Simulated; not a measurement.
# Bands by layer and vacuum level of bilayer P, part 2 of 2

How far below the vacuum do the levels of bilayer P lie, and where along the normal do they sit?

DFT, PBEsol, plane-wave PAW, default files, scalar-relativistic.

So far, work function, upper face (eV): step 2 (relaxing the atoms) 4.48.

**3. Bands by layer (continued)**

A(k,E), total over k along the path and E. Zero: Fermi level.

Ten even steps from '_' (0.0 eV⁻¹) to '@' (8.0 eV⁻¹), each cell a mean:
```
++++++++--..::++::__::--++==____::++----__..--....==--++++++
__..::::--==--..==....++::--....==..++%%%%##----====**##--__
##++==**==..__::::--::--++--==++::..==..__......______..**##
::==++==========::..::..::****==..++::____________________..
______..::==--::::----....++%%%%%%--________________________
__________..----..__..::--..________________________________
____..__....____....________________________________________
..------..____......::__________________________________..__
==..__--::::........::--________________________..::==####**
--::..__==..______..::::--..____..============----::--....--
__--..::==++++--::....::--==----++==========--____--..______
--++**==::--==++--::..::--++**++--..________..====::--------
@@++--__________--::::::..--**++________________::--....--@@
..++##==..________::::::--==--==**..__________::::______++..
....::==++====::____..::::..____::++--______..--======**--..
--____::--==--====::::::__________::==--____----____..++==--
__....__::--::--++==..__..::--::..__::==++++--..____--::____
____..::::--==========----******##++--++****::____..==______
____________..::::++--**==..____..==++==**++==--::==..______
__________........::==________________..__..--::==--________
________--::::::..__....____________________..--::__________
______::..____________::____________________________________
```
Columns: k along the path (Å⁻¹) from 0 to 3.33; rows upwards: E (eV) from -7.7 to 2.50.

A(k,E), top over k along the path and E. Zero: Fermi level.

Ten even steps from '_' (0.01 eV⁻¹) to '@' (2.68 eV⁻¹), each cell a mean:
```
==++++++--..::++::__::--++==____::++----__..--....++==++====
__..::::------..==....++::::....==..++%%%%##----====++##--__
**++--**==..__::::==::--**::==++::..++..__......______..++##
..--++==========::..::..::**++==..++::____________________..
______..::==--::::----::..==##%%%%--________________________
__________..----..__..::::..________________________________
____..__....____....________________________________________
..----::..____......::__________________________________..__
==..__--..::........::--________________________..::==##%%**
==::..__--..______....::--..____..--========------::--....--
__--..::--====::........::==::--++==========--____--..______
==++**==::::--++--::..::--++****--..________..====::------==
@@++--__________--::::::..--**++________________::--....--@@
..++##==..________....::--==--==**..__________::::______++..
....::++++====::____..--::..____::++--______..----====**--..
--____::--==--====::::::__________::==--____--::____..++----
__....__::------++==..__..::--::..__::==++++--..____--::____
____......::------====----****##%%++--++****::____..==______
____________....::==--**==..____..==++==**++==----++..______
__________....__..::==________________..__..--::==::________
________--::::::..__....____________________..--::__________
______::..____________..____________________________________
```
Columns: k along the path (Å⁻¹) from 0 to 3.33; rows upwards: E (eV) from -7.7 to 2.50.

A(k,E), middle over k along the path and E. Zero: Fermi level.

Ten even steps from '0' (0.01 eV⁻¹) to '9' (2.79 eV⁻¹), each cell a mean:
```
676531262123640025330131132466
112244314005230051477633456841
854641012323534531410011000178
256343442221267614100000000002
000135422331158883000000000000
000001332013310000000000000000
001011001200000000000000000000
134310011120000000000000000110
410422111123000000000001125775
211042001223310014455444333102
021346642112343455455530031000
356423463212345421000024423333
952000004222237600000000331029
156410000223344572000002200052
112454420012210026300012444631
300223343122000002430033000544
021023235410123210234441002300
001223445443355575466620015000
000000122635410014558632242000
000002111350000000011243430000
000032221021000000000014300000
000210000002000000000000000000
```
Columns: k along the path (Å⁻¹) from 0 to 3.33; rows upwards: E (eV) from -7.7 to 2.50.

Peaks of A(k,E) at the labelled points: for each region the eleven nearest the zero at most, each over 6 % of that point's highest, and the highest may be left out; weight and spread sum the levels within three half widths or 0.3 eV, so near peaks share levels. Peaks of the spectral function, the first 40 of 89 rows:

```tsv
point	weight on	E (eV)	A (1/eV)	weight near the peak	rms spread of levels (eV)
X	total	-4.6	8.055	2	0
X	total	-3.3	14.37	6	0.124
X	total	-3.04	9.492	6	0.124
X	total	-1.72	8.428	2	0
X	total	-1.38	8.405	2	0
X	total	1.26	11.18	4	0.054
X	total	1.32	11.18	4	0.054
X	total	2.42	8.639	2	0
X	top	-4.6	2.539	0.63	0
X	top	-3.28	4.87	2.015	0.121
X	top	-3.04	3.319	2.015	0.121
X	top	-1.72	3.254	0.779	0
X	top	-1.38	2.784	0.656	0
X	top	1.34	3.888	1.226	0.051
X	top	2.42	2.347	0.529	0
X	middle	-4.6	3.051	0.758	0
X	middle	-3.32	5.484	2.08	0.127
X	middle	-3.04	2.956	2.08	0.127
X	middle	-1.72	2.077	0.478	0
X	middle	-1.38	3.032	0.735	0
X	middle	1.24	5.495	1.615	0.046
X	middle	2.42	4.163	0.994	0
Γ	total	-2.64	5.023	2	0.103
Γ	total	-2.32	7.86	2	0.021
Γ	total	-1.26	4.113	1	0
Γ	total	0	4.755	2	0.102
Γ	total	0.2	5.008	3	0.193
Γ	total	0.46	4.859	2	0.133
Γ	total	0.8	6.032	2	0.052
Γ	total	0.86	5.965	2	0.052
Γ	total	1.82	4.49	2	0.131
Γ	total	2.08	4.518	2	0.131
Γ	top	-2.84	1.581	0.659	0.103
Γ	top	-2.64	1.609	0.659	0.103
Γ	top	-2.32	2.225	0.561	0.021
Γ	top	-1.26	1.407	0.343	0
Γ	top	0	1.474	0.646	0.102
Γ	top	0.2	1.666	0.922	0.187
Γ	top	0.46	1.397	0.617	0.132
Γ	top	0.86	2.151	0.709	0.052
```

The DOS has structure finer than the step of the table below, so its rows give means over 1 eV, whole bins alone (the curve runs from -17.8 to 2.23 eV). Peaks (eV: height): total -10.4: 4.42, -5.8: 6.05, -5.5: 5.46, -4.2: 8.06, -2.5: 5.28, -1.9: 6.30, 1.2: 4.90; P 3p -5.8: 5.36, -5.5: 4.50, -4.9: 3.46, -4.2: 6.93, -2.5: 4.29, -1.9: 5.19, 1.2: 3.54; P 3s -15.1: 1.62, -14.5: 1.70, -13.8: 2.10, -13.2: 2.86, -10.4: 2.66, -9.8: 2.44, -8.9: 1.36.

The DOS by E, zero at the Fermi level; means over each step; values in states/eV/cell:

```tsv
E (eV)	total	P 3p	P 3s
-17	0	0	0
-16	0.579	0.0987	0.479
-15	1.59	0.411	1.17
-14	2.11	0.606	1.49
-13	2.81	0.772	2.03
-12	0.980	0.288	0.687
-11	0.907	0.362	0.536
-10	3.48	1.40	2.05
-9	1.57	0.702	0.853
-8	0.751	0.368	0.374
-7	2.11	1.63	0.445
-6	4.24	3.77	0.398
-5	3.62	2.99	0.567
-4	4.84	4.22	0.515
-3	3.89	3.35	0.427
-2	4.71	3.89	0.686
-1	1.68	1.39	0.225
0	0.863	0.660	0.112
1	4.03	2.84	0.621
```

This run's widths, added to any smearing of the DOS itself: Gaussian 0.6 eV, Lorentzian 0.1 eV plus 0.08 an eV of depth. The intensity by binding energy, zero at the Fermi level; values in % of the maximum within 13 eV:

```tsv
binding energy (eV)	21.2 eV	40.8 eV	60 eV	1486.7 eV	5950 eV
-1	1.92	2.38	2.24	2.12	1.62
0	7.70	7.99	7.99	6.46	4.31
1	41.2	42.1	42.2	34.0	22.6
2	95.7	99.8	99.5	80.5	54.2
3	85.6	84.5	86.4	64.1	39.8
4	99.5	97.4	99.8	74.5	46.2
5	77.7	81.9	81.2	66.8	45.5
6	80.6	79.3	80.8	61.2	38.3
7	43.1	51.6	48.6	46.3	35.3
8	20.8	40.1	32.5	44.2	40.8
9	24.3	59.6	45.5	70.2	67.9
10	29.9	82.6	61.6	99.8	98.0
11	13.4	51.0	37.6	62.3	61.6
12	-	52.5	37.5	66.1	66.6
13	-	77.7	54.6	98.8	100
14	-	67.1	47.2	85.5	86.8
15	-	50.9	35.5	65.5	66.8
16	-	27.4	18.9	35.6	36.4
17	-	10.1	7.07	13.0	13.2
```

Maxima picked by a test of local sharpness, so broad peaks and shoulders can be missing; peaks within 0.45 eV of a curve's cut are left out. Valence peaks, by row:

```tsv
photon energy (eV)	binding energy (eV)	height (% of the maximum within 13 eV)	main shell	its share (%)
21.2	9.9	30.12	P 3p	78.06
21.2	5.65	85.98	P 3p	96.9
21.2	3.95	100	P 3p	97.32
21.2	1.95	95.97	P 3p	96.48
40.8	13.1	77.96	P 3s	86
40.8	10	82.73	P 3s	77.96
40.8	5.55	87.32	P 3p	70.58
40.8	4	97.53	P 3p	74.64
40.8	1.95	100	P 3p	69.58
60	13.1	54.82	P 3s	76.93
60	10	61.7	P 3s	65.75
60	5.6	87.68	P 3p	81.8
60	3.95	100	P 3p	84.64
60	1.95	99.76	P 3p	80.82
1487	13.1	99.2	P 3s	93.92
1487	10	100	P 3s	89.91
1487	5.5	69.65	P 3s	51.37
1487	4.05	74.68	P 3p	53.03
1487	1.95	80.81	P 3s	52.94
5950	13.1	100.7	P 3s	98.61
5950	10	98.2	P 3s	97.61
5950	5.35	46.33	P 3s	83.48
5950	4.15	46.84	P 3s	80.77
5950	1.95	54.47	P 3s	83.75
```

From the Fermi level. Table of planar mean, electrostatic potential by z:

```tsv
z (Å)	planar mean, electrostatic potential (eV)
0.0	4.38
0.5	4.38
1.0	4.38
1.5	4.38
2.0	4.38
2.5	4.38
3.0	4.38
3.5	4.38
4.0	4.38
4.5	4.38
5.0	4.36
5.5	4.29
6.0	3.97
6.5	2.52
7.0	-3.66
7.5	-14.9
8.0	-13.0
8.5	-2.27
9.0	-2.73
9.5	-13.5
10.0	-14.8
10.5	-3.44
11.0	2.08
11.5	1.47
12.0	-6.44
12.5	-16.0
13.0	-10.8
13.5	-1.47
14.0	-4.41
14.5	-15.1
15.0	-12.8
15.5	-1.13
16.0	3.12
16.5	4.10
17.0	4.32
17.5	4.37
18.0	4.38
18.5	4.38
19.0	4.38
19.5	4.38
20.0	4.38
20.5	4.38
21.0	4.38
21.5	4.38
22.0	4.38
```

The intensity has structure finer than the step of the table below, so its rows give means over 1 eV, whole bins alone (the curve runs from -17.8 to 1.43 eV). Peaks (eV: height): P K-beta -4.0: 99.9; P K-beta, E along x -3.8: 112; P K-beta, E along y -4.1: 97.9; P K-beta, E along z -1.9: 149; P L2,3 -13.1: 99.9, -10.0: 98.6, -5.5: 39.8, -1.9: 50.7.

Shapes are the site's partial DOS without matrix elements, which overweights lines from ligand s bands. Intensity against emission energy less the core level's binding energy, zero at the Fermi level; means over each step; values in % of the unpolarised maximum:

```tsv
emission energy less the core level's binding energy (eV)	P K-beta	P K-beta, E along x	P K-beta, E along y	P K-beta, E along z	P L2,3
-17	2.77	2.83	2.77	2.70	12.3
-16	5.53	5.71	5.38	5.50	34.8
-15	9.90	10.6	10.2	8.85	64.0
-14	13.7	14.7	15.3	11.0	83.4
-13	15.5	14.9	19.3	12.4	95.9
-12	13.8	11.7	18.7	10.9	63.6
-11	17.1	14.8	23.0	13.6	58.8
-10	25.2	25.6	27.0	23.0	92.5
-9	23.8	25.4	23.1	23.0	64.0
-8	25.2	26.2	23.6	25.8	37.7
-7	46.9	46.3	50.8	43.7	29.9
-6	78.8	78.4	88.7	69.4	30.0
-5	83.4	85.9	86.3	78.0	37.2
-4	96.4	106	93.3	90.0	35.0
-3	91.0	96.9	74.1	102	31.3
-2	89.7	89.2	42.9	137	44.1
-1	46.6	48.6	15.9	75.1	18.2
0	13.2	12.5	6.05	20.4	2.96
```

Sums over each group's atoms; left-over states aren't shared out by site. Site centres, by row:

```tsv
group	element	shell	occupied states	centre of occupied part (eV)	centre up to the window's top (eV)
layer 1	P	3s	3.227	-10.12	-9.056
layer 1	P	3p	6.591	-5.281	-3.811
layer 2	P	3s	3.248	-10.1	-9.034
layer 2	P	3p	6.595	-5.476	-3.935
layer 3	P	3s	3.248	-10.1	-9.034
layer 3	P	3p	6.595	-5.476	-3.935
other layers	P	3s	3.227	-10.12	-9.056
other layers	P	3p	6.591	-5.281	-3.811
```

Window up to 2.2 eV. Shell moments, by row:

```tsv
element	shell	occupied states an atom	centre of occupied part (eV)	rms width of occupied part (eV)	centre up to the window's top (eV)	rms width up to the window's top (eV)
P	3s	1.619	-10.11	4.123	-9.045	5.153
P	3p	3.297	-5.378	3.433	-3.873	4.164
```

Broadened DOS, unweighted empty DOS against E, zero at the Fermi level; read off at these points:

```tsv
E (eV)	broadened DOS, unweighted empty DOS (states/eV/cell)
-0.93	1.3e-4
-0.82	5.7e-4
-0.72	0.00206
-0.53	0.0181
-0.42	0.0442
-0.33	0.0959
-0.23	0.187
-0.03	0.539
0.07	0.823
0.17	1.19
0.28	1.62
0.47	2.59
0.57	3.04
0.68	3.43
0.78	3.73
0.97	4.12
1.07	4.22
1.18	4.28
1.27	4.34
1.48	4.68
1.57	5.03
1.68	5.47
```

Recipe: projected DOS times atomic cross section and asymmetry factor (linear light, 30° from the polarisation), occupied states only, Fermi edge at 77 K, a Lorentzian width of 0.1 eV growing by 0.08 eV per eV of binding energy, and a resolution of 0.6 eV. Each atom is damped by exp[−depth/(λ cos θ)], θ = 30° from the normal, λ from the universal curve. Curves are cut 10 eV under the photon energy, above any shell that the free atom's threshold puts out of reach, or at the lower edge of the window: 11.2 eV at 21.2 eV, 17.8 eV at 40.8 eV, 17.8 eV at 60 eV, 17.8 eV at 1486.7 eV and 17.8 eV at 5950 eV. Matrix elements of the solid and inelastic losses aren't modelled, nor non-dipole terms, which matter above 3 keV.

Share of each shell in the spectrum's area (%), by photon energy:

```tsv
shell	21.2 eV	40.8 eV	60 eV	1486.7 eV	5950 eV
P 3s	5.7	55.1	40.0	75.6	93.4
P 3p	94.3	44.9	60.0	24.4	6.6
```

Regions along c: top from 12.9 to 18.7 Å, middle from 9.4 to 12.9 Å. The top region's edge passes close to a layer, so the weights are only a guide.

States with weight above 0.08 nearest the zero at X of the zone, within the window kept, -7.8 to 2.5 eV (levels that the program groups as degenerate share a row):

```tsv
E (eV)	weight, total	weight, top	weight, middle
-4.60	2.00	0.63	0.76
-3.33	2.00	0.48	1.10
-3.27	2.00	0.83	0.36
-3.04	2.00	0.70	0.62
-1.72	2.00	0.78	0.48
-1.37	2.00	0.66	0.73
1.24	2.00	0.41	1.23
1.34	2.00	0.82	0.38
2.41	2.00	0.53	0.99
```

States with weight above 0.08 nearest the zero at Γ of the zone, within the window kept, -7.8 to 2.5 eV (levels that the program groups as degenerate share a row):

```tsv
E (eV)	weight, total	weight, top	weight, middle
-2.34	1.00	0.29	0.45
-2.29	1.00	0.27	0.47
-1.26	1.00	0.34	0.32
-0.01	1.00	0.30	0.39
0.20	1.00	0.34	0.34
0.46	1.00	0.28	0.47
0.78	1.00	0.32	0.37
0.88	1.00	0.39	0.24
1.82	1.00	0.37	0.28
2.08	1.00	0.28	0.46
```

States with weight above 0.08 nearest the zero at Y of the zone, within the window kept, -7.8 to 2.5 eV (levels that the program groups as degenerate share a row):

```tsv
E (eV)	weight, total	weight, top	weight, middle
-5.55	2.00	0.75	0.52
-5.40	2.00	0.66	0.73
-3.46	2.00	0.48	1.10
-3.44	2.00	0.71	0.61
-2.93	2.00	0.84	0.33
-2.59	2.00	0.56	0.89
0.54	2.00	0.75	0.52
0.64	2.00	0.56	0.94
0.94	2.00	0.49	1.07
1.24	2.00	0.79	0.43
```

States with weight above 0.08 nearest the zero at S of the zone, within the window kept, -7.8 to 2.5 eV (levels that the program groups as degenerate share a row):

```tsv
E (eV)	weight, total	weight, top	weight, middle
-6.08	4.00	1.17	1.73
-5.37	4.00	1.41	1.25
-2.13	4.00	1.25	1.53
1.85	4.00	1.39	1.29
```

The largest force component on a free atom is 0.079 eV/Å. The relaxation held a dispersion term that this run leaves out, so the two needn't agree; the term doesn't enter the levels. The work function differs by 0.10 eV from that of the relaxation's coarser mesh, a measure of the mesh error. At the Fermi level the DOS is 0.75 states/eV a cell, and on the broadened curves P 3p holds 84 % of the total there.

**4. Outcome**

| Quantity | Value |
| --- | --- |
| work function | 4.38 eV |

The Fermi level of bilayer P lies 4.38 eV below the vacuum. At 21.2 eV the valence spectrum has its highest listed peaks within 10.8 eV at 1.9 eV (P 3p), 4.0 eV (P 3p), 5.7 eV (P 3p) and 9.9 eV (P 3p). At 1486.7 eV the valence spectrum has its highest listed peaks within 17.4 eV at 1.9 eV (P 3s), 4.0 eV (P 3p), 5.5 eV (P 3s), 10.0 eV (P 3s) and 13.1 eV (P 3s). The shell named is the one with most of the intensity, cross sections included, not always the one with most states there. In the main run, from 1486.7 eV towards hard X-rays the P 3s share grows by 18 points, as its cross section falls more slowly with photon energy than those of the shells it gains on. The in-plane lattice is the parent's, not this functional's own. Small or evenly spaced maxima in the DOS and spectra can be ripples of the k-mesh.

What the underlying runs cost (P, 8 atoms, cutoff 420 eV), all on 4 threads of Arm Neoverse V2, shared host:

| run | level | k-mesh | wall time |
| --- | --- | --- | --- |
| relaxation of atoms | PBEsol+D3(BJ) | 6×6×1 | 9.8 s |
| SCF, states at listed k-points, fields at the nuclei and DOS | PBEsol | 6×8×1 | 9.2 s |

[Logs are printed without paths, hosts, clocks, repeated set-up lines and the standing remarks that a program may print on its own settings, such as how far it seeks lower states.]

[Hosts, paths, dates, database ids (printed as entryN), source tags and the programs' standing remarks are cut or masked in the printed files.]

[Maps of the electrostatic potential energy from the program leave out the sawtooth potential of an applied field or a dipole correction, so their vacuum need not be flat; work functions include it.]
